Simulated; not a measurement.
# MgF2 (P4_2/mnm): I_F, q = +1, part 2 of 2

Wanted: the geometry of I_F at charge +1 in MgF2 (P4_2/mnm), and the states that it brings. We take a cell of 72 host atoms with 1 F taken out and 1 I put in.

Plane-wave PAW DFT, PBEsol; relaxation and single points of a defect supercell at fixed charge in a uniform background.

So far: The structure; Relaxing the atoms, PBEsol.

### 2. Relaxing the atoms, PBEsol (continued)

Level of this step: plane-wave PAW DFT, PBEsol; relaxation of all atoms of a defect supercell at fixed charge in a uniform background; PAW set soft_1.

Relaxation path:

```csv
step,energy less that of the first step (eV),largest force component (eV/Å)
1,0.0000,12.5890
2,-6.4590,5.1030
3,-9.2551,1.2640
4,-10.0680,0.9175
5,-10.0016,0.4723
6,-10.1976,0.1484
7,-10.2011,0.0219
8,-10.2018,0.0147
9,-10.2011,0.0910
10,-10.2032,0.0273
11,-10.2024,0.0412
12,-10.2037,0.0158
13,-10.2038,0.0216
14,-10.2038,0.0299
15,-10.2038,0.0254
16,-10.2040,0.0085
```

Relaxation steps 5, 9, 11, 15 were tried and not accepted.

The atoms that moved most (Å, from the sites as typed, ahead of the random displacement, the mean shift of all atoms taken out):

```csv
atom,dx,dy,dz,length
Mg25,-0.429,0.423,0.001,0.602
Mg62,0.331,-0.297,-0.207,0.490
Mg68,0.333,-0.289,0.208,0.487
F30,-0.164,0.367,0.000,0.402
F29,-0.242,0.219,-0.012,0.326
F35,-0.238,0.216,0.012,0.321
F42,0.136,-0.077,-0.224,0.273
F54,0.134,-0.078,0.222,0.271
```

The largest force component ends at 0.0085 eV/Å, within the tolerance of 0.02 eV/Å. The energy fell by 10.20 eV, counted from the randomly displaced start.

Neighbours of I28 at the end:

```csv
atom,distance (Å)
Mg25,2.467
Mg62,2.562
Mg68,2.562
F48,2.857
F15,2.858
F9,2.865
F35,2.884
F29,2.886
F27,2.914
F33,2.920
F12,2.928
```

### 3. Single point

The relaxed structure is kept and the sampling changed to a 2×2×2 shifted mesh. This run also reports how far each state near the gap is spread, and the spin density at the nuclei.

The sampling is now a 2×2×2 shifted mesh.

qp1_M1.point/input.yaml reads:

```yaml
crystal:
  checkpoint: "../qp1_M1.relax.run"
  host: checkpoint
total_charge: 1
basis:
  ecutwfc: 420
  xc_grid: 2
hamiltonian:
  xc: pbesol
  pseudopotentials: { kind: paw, paw: { folder: soft_1 }, xc_functional: pbe }
kpoints:
  mp_grid: { grid: [2, 2, 2], shift: [0.5, 0.5, 0.5] }
magnetization:
  spin_polarized: true
  initial_magnetization: 1
  spin_locking: { lock_magnetization: hard }
scf:
  occupations: { method: fermi_dirac, width: 0.01 }
  max_iter: 100
output:
  forces: true
  eigenvalues: true
  charged_corrections:
    epsilon: [2.03, 2.03, 2.06]
    static_epsilon: [5.73, 5.73, 4.84]
    defect_position: [0.401731, 0.598269, 0.5]
  eigenstates: { localisation: true }
  populations: true
  efg: {}
checkpoint:
  read: "../qp1_M1.relax.run"
  write: "../qp1_M1.point.run"
  compress: false
  write_wavefunctions: false
  write_every: 100000
```

The run is started by

```sh
dft run input.yaml --threads 4 --pin off --max-ram 7536MiB --backend cpu --events-out ev --progress --plain --runs-dir out
```

Numbers of over 12 decimals in the logs are rounded to 6 here.

The log of the run:

```text
[...]
crystal.checkpoint: the structure is that of <dir>, a `relax` run, at its step 16: its result, under pbesol at a charge of 1 e; 72 atoms read, 0 with a starting moment; crystal.structure_sha256 for this input is
I: output.efg is read without spin–orbit coupling, which moves field gradients at and beside such atoms by some per cent and up to a factor of two; PAW files take it under magnetization.noncollinear and magnetization.spin_orbit
[...]
Crystal: 72 atoms, lattice volume = 791.292 Å³
Basis set: ecut = 420 eV, 15483 PW (Γ), exchange–correlation on 128×128×128 points (8 copies of the dense FFT grid, shifted against one another)
Bands: 365, of which v1, the nominal top of the filled ones, is band 293 counted from 1 (292 counted from 0)
Symmetry: 1 space group operations
[...]
k-points: 4 of 8 (time reversal used)
[...]
Stability of the state it starts from, as read at its close in the collinear treatment: not read negative (Ritz values of 1 − χ₀K, real part plus size of imaginary part, from 1.1 to 1.2, by its mixing steps under no symmetry); [...]
Starting moments: Σ|m| = 1 μB on 72 of 72 sites; this step starts from the density that it was given
[...]
iter 1 solved again at ethr=7.06e-8 eV; its pass at ethr=3.10e-3 eV (dr2=4.13e-4 eV) is discarded
[...]
SCF iter   5: F=-91062.702363 eV  HF=-91062.702363 eV  |F-HF|=1.26e-8  |Δ(HF+E_count)|=   2.92e-8  Δρ=8.97e-7 (↑7.80e-7 ↓8.97e-7)  dr2=1.34e-8  dr2_m=4.67e-10  M=1.000 μB ∫|m|=1.107 μB  ethr=8.54e-12  ⟨swp⟩=3.8  Hψ=7484  notcnv=0
SCF 1 converged in 5 iterations: F = -91062.702363 eV  dr2 = 1.34e-8
[...]
SCF converged after 5 iterations
Magnetization: 1.0000 μB (293.0000 up, 292.0000 down)
Absolute magnetization: 1.0782 μB (∫|ρ↑−ρ↓|, with the PAW one-centre terms)
[...]
Per-site moments (μB) at R_I (Å): [(0.000133469, 0.818383), (-3.068951051889571e-6, 0.811001), (0.000128503, 0.820361), [... 69 left out ...]
Free energy (F): -91062.702363 eV
[...]
Internal energy: -91062.702363 eV  (E = F + TS)
E sigma→0 (E₀):  -91062.702363 eV
Fermi energy:    4.476936 (↑ 7.137411, ↓ 4.476936) eV
[...]
--- Forces (eV/Å), atoms counted from 1 ---
  atom   1  Mg    -0.00001588     0.00085150    -0.00107134
  atom   2  Mg    -0.00046857    -0.00055380    -0.00025285
  [... 12 atoms left out ...]
  atom  15  F      0.00064770    -0.00445148     0.00141690
  [... 9 atoms left out ...]
  atom  25  Mg    -0.00215070    -0.00519571    -0.00096238
  [... 1 atom left out ...]
  atom  27  F     -0.00020065     0.00801635    -0.00384755
  atom  28  I      0.00025733    -0.00876250     0.00071655
  [... 4 atoms left out ...]
  atom  33  F      0.00170346     0.00539166     0.00239184
  [... 14 atoms left out ...]
  atom  48  F     -0.00288842     0.00095609     0.00006710
  [... 13 atoms left out ...]
  atom  62  Mg     0.00085212     0.00076328     0.00010827
  [... 2 atoms left out ...]
  atom  65  F      0.00492848     0.00203314    -0.00230513
  [... 2 atoms left out ...]
  atom  68  Mg    -0.00247352    -0.00473756     0.00016693
  [... 2 atoms left out ...]
  atom  71  F      0.00117452     0.00173740     0.00091459
  [... 1 atom left out ...]
  max |Σ_I F_I| component: 5.29e-6 eV/Å
--- PAW observables at the nuclei: V_zz in 10²¹ V/m², potentials from the cell's mean, atoms counted from 1 ---
  [... 28 lines on atoms farther from the defect left out ...]
  atom  15  F  V_zz =    -4.844341   η = 0.3247   by run symmetry: allowed
            electrostatic potential = -735.893974 V   contact ρ = 3115.412465 e/Å³   contact ρ_s (e/Å³): all electrons +0.132673, valence +0.204165
  [... 18 lines on atoms farther from the defect left out ...]
  atom  25  Mg V_zz =    -2.133409   η = 0.4549   by run symmetry: allowed
[...]
atom  27  F  V_zz =    -4.117052   η = 0.3314   by run symmetry: allowed
[...]
atom  28  I  V_zz =  +120.990895   η = 0.0822   by run symmetry: allowed
[...]
atom  33  F  V_zz =    -4.188228   η = 0.3253   by run symmetry: allowed
[...]
atom  48  F  V_zz =    -4.909082   η = 0.6678   by run symmetry: allowed
[...]
atom  62  Mg V_zz =    -1.498153   η = 0.8325   by run symmetry: allowed
[...]
atom  65  F  V_zz =    -4.945888   η = 0.3983   by run symmetry: allowed
[...]
atom  68  Mg V_zz =    -1.490043   η = 0.8255   by run symmetry: allowed
[...]
atom  71  F  V_zz =    -4.948880   η = 0.3966   by run symmetry: allowed
[...]
F Makov-Payne    = n/a  (the rows are of the electrons' constant alone; dft place-levels tells what screens the charge)
[...]
--- Band table (eV; the first three rows and the last of 8) ---
[...]
[... further k-points left out ...]
--- Löwdin populations: 72 sites ---
  site symbol       q [e]    m [muB]
     0     Mg      8.3432     0.0002
     1     Mg      8.3413    -0.0000
  [... 12 atoms left out ...]
    14      F      7.7531     0.0326
  [... 9 atoms left out ...]
    24     Mg      8.3745    -0.0012
  [... 1 atom left out ...]
    26      F      7.7581     0.0247
    27      I     16.8935     0.7777
  [... 4 atoms left out ...]
    32      F      7.7592     0.0231
  [... 14 atoms left out ...]
    47      F      7.7754     0.0017
  [... 13 atoms left out ...]
    61     Mg      8.3747    -0.0017
  [... 2 atoms left out ...]
    64      F      7.7641     0.0171
  [... 2 atoms left out ...]
    67     Mg      8.3747    -0.0017
  [... 2 atoms left out ...]
    70      F      7.7649     0.0160
  [... 1 atom left out ...]
  spilling = 0.004303 (of n_electrons = 585.000000)
```

The job ended after 2.7 min (4 threads of Arm Neoverse V2, shared host; peak memory 5.4 GiB).

Reading the cycles: dr2 is the Hartree energy of the density residual (eV), the measure of convergence; HF is the Harris–Foulkes estimate of the energy, which meets the free energy F at convergence.

Under PBEsol at a 2×2×2 shifted mesh the largest force component on this structure is 0.01 eV/Å.

From eigenstates.tsv, first k-point; energies on the run's zero. The participation number counts the atoms that a state is spread over, of 72; bands count from 0.

```csv
spin,band,energy (eV),occupation,participation,largest share on,share
down,286,2.387,1.00,18.2,F24,0.16
down,287,2.422,1.00,21.3,F41,0.10
down,288,2.492,1.00,19.6,F39,0.10
down,289,2.618,1.00,31.6,F36,0.05
down,290,3.858,1.00,4.2,I28,0.46
down,291,4.210,1.00,3.1,I28,0.56
down,292,4.742,0.00,2.4,I28,0.63
down,293,10.267,0.00,70.2,F45,0.02
down,294,11.418,0.00,54.4,F51,0.04
down,295,11.486,0.00,55.1,F63,0.03
down,296,11.619,0.00,56.1,F6,0.04
up,287,2.419,1.00,20.4,F41,0.10
up,288,2.488,1.00,19.3,F39,0.10
up,289,2.611,1.00,31.2,F59,0.05
up,290,3.687,1.00,4.4,I28,0.45
up,291,3.841,1.00,2.9,I28,0.57
up,292,4.018,1.00,3.2,I28,0.55
up,293,10.258,0.00,70.1,F45,0.02
up,294,11.411,0.00,54.4,F51,0.04
up,295,11.477,0.00,55.2,F63,0.03
up,296,11.607,0.00,56.2,F6,0.04
up,297,12.267,0.00,52.6,I28,0.04
```

Under PBEsol at the first k-point of a 2×2×2 shifted mesh, the highest filled state is spin down, spread over 3 of 72 atoms, and the lowest empty one, 0.53 eV above it, is spin down, spread over 2 of 72 atoms.

Valence electrons by atom (Löwdin), nearest atoms first, with the excess over far atoms of the same element, which can also hold differences between inequivalent host sites (the log counts sites from 0):

```csv
atom,distance from the centre (Å),electrons,excess
I28,0.25,16.894,-
Mg68,2.46,8.375,0.033
Mg62,2.46,8.375,0.033
Mg25,2.59,8.374,0.032
F48,2.71,7.775,0.001
F65,2.87,7.764,-0.010
F71,2.87,7.765,-0.009
F27,2.91,7.758,-0.016
```

The largest moments in the atoms' spheres: I28 0.37, F12 0.05, F15 0.03, F9 0.03, F27 0.03, F33 0.02 μB.

Contact couplings A = (2/3) μ0 ge μB gN μN ρs / (2S h), for each element's most abundant magnetic isotope:

```csv
atom,isotope,distance from the centre (Å),contact spin density (e/Å³),A (MHz)
F12,19F,3.16,0.197,122.5
F15,19F,2.92,0.133,82.7
F9,19F,2.93,0.122,76.1
F27,19F,2.91,0.0792,49.4
F65,19F,2.87,0.0775,48.3
I28,127I,0.25,-0.347,-46.2
F33,19F,2.91,0.0728,45.4
F71,19F,2.87,0.0714,44.5
F66,19F,3.29,0.0244,15.2
F48,19F,2.71,-0.0184,-11.5
```

From the caveats of place-levels on the PBEsol run of this state at a 2×2×2 shifted mesh, each cut to its opening words:

- charge +1 (1 μB): its displacements don't fall off away from the defect: farther atoms stand 0.096 Å off the host's places
- charge +1 (1 μB): flagged: stability check not made

### 4. Results

```
charge                                                                 : +1
total moment                                                           : 1.00 μB, locked in the input
energy gained in the first finished relaxation of this state as set up : 10.20 eV, from the randomly displaced start
largest displacement from the ideal sites                              : 0.60 Å
neighbours of I28                                                      : Mg 2.47, Mg 2.56, Mg 2.56, F 2.86, F 2.86, F 2.87, F 2.88, F 2.89, F 2.91, F 2.92 Å
correction by place-levels, image charge and alignment (PBEsol)        : 0.85 eV
move of I28 off its site                                               : 0.25 Å
highest filled state at the first k-point                              : spin down, spread over 3 of 72 atoms
lowest empty state at the first k-point                                : 0.53 eV above it, spin down, spread over 2 of 72 atoms
largest moment in an atom's sphere                                     : 0.37 μB on I28
largest contact hyperfine coupling                                     : 123 MHz (19F, F12)
```

At charge +1 the cell relaxes by 10.20 eV from its start (a figure that depends in part on that start) in its first finished relaxation; after the last one (PBEsol) atoms stand up to 0.60 Å from the ideal sites; at the first k-point the highest filled state is spread over 3 of 72 atoms and the lowest empty one lies 0.53 eV above it. place-levels (PBEsol) holds charge +1 at 1 μB, and puts (+1/0) at 1.81 eV above the valence top, with a gap of 6.89 eV. The energy fell by 10.204 eV from the randomly displaced start; against the sites as typed, Mg25 ends farthest off, by 0.60 Å, once the mean shift is taken out. Against a neutral run at the same places, place-levels reads the difference in charge as narrow (1.23 Å where it is widest against the cell, wide from 1.61 Å); the carrier so read can be that of either run. What this leaves open: PBEsol makes the gap too small and tends to spread out bound carriers; spin–orbit coupling, which can matter with heavy atoms, is left out.

[Logs are printed without paths, hosts, clocks, repeated set-up lines and the standing remarks that a program may print on its own settings, such as how far it seeks lower states.]

[Hosts, paths, dates, database ids (printed as entryN), source tags and the programs' standing remarks are cut or masked in the printed files.]

[A defect's name tells the site on which it was built; relaxed atoms can leave that site.]

[For some hosts the program warned that the k-mesh of the response run may be too coarse for force constants and the static dielectric constant; such warnings are not shown here.]
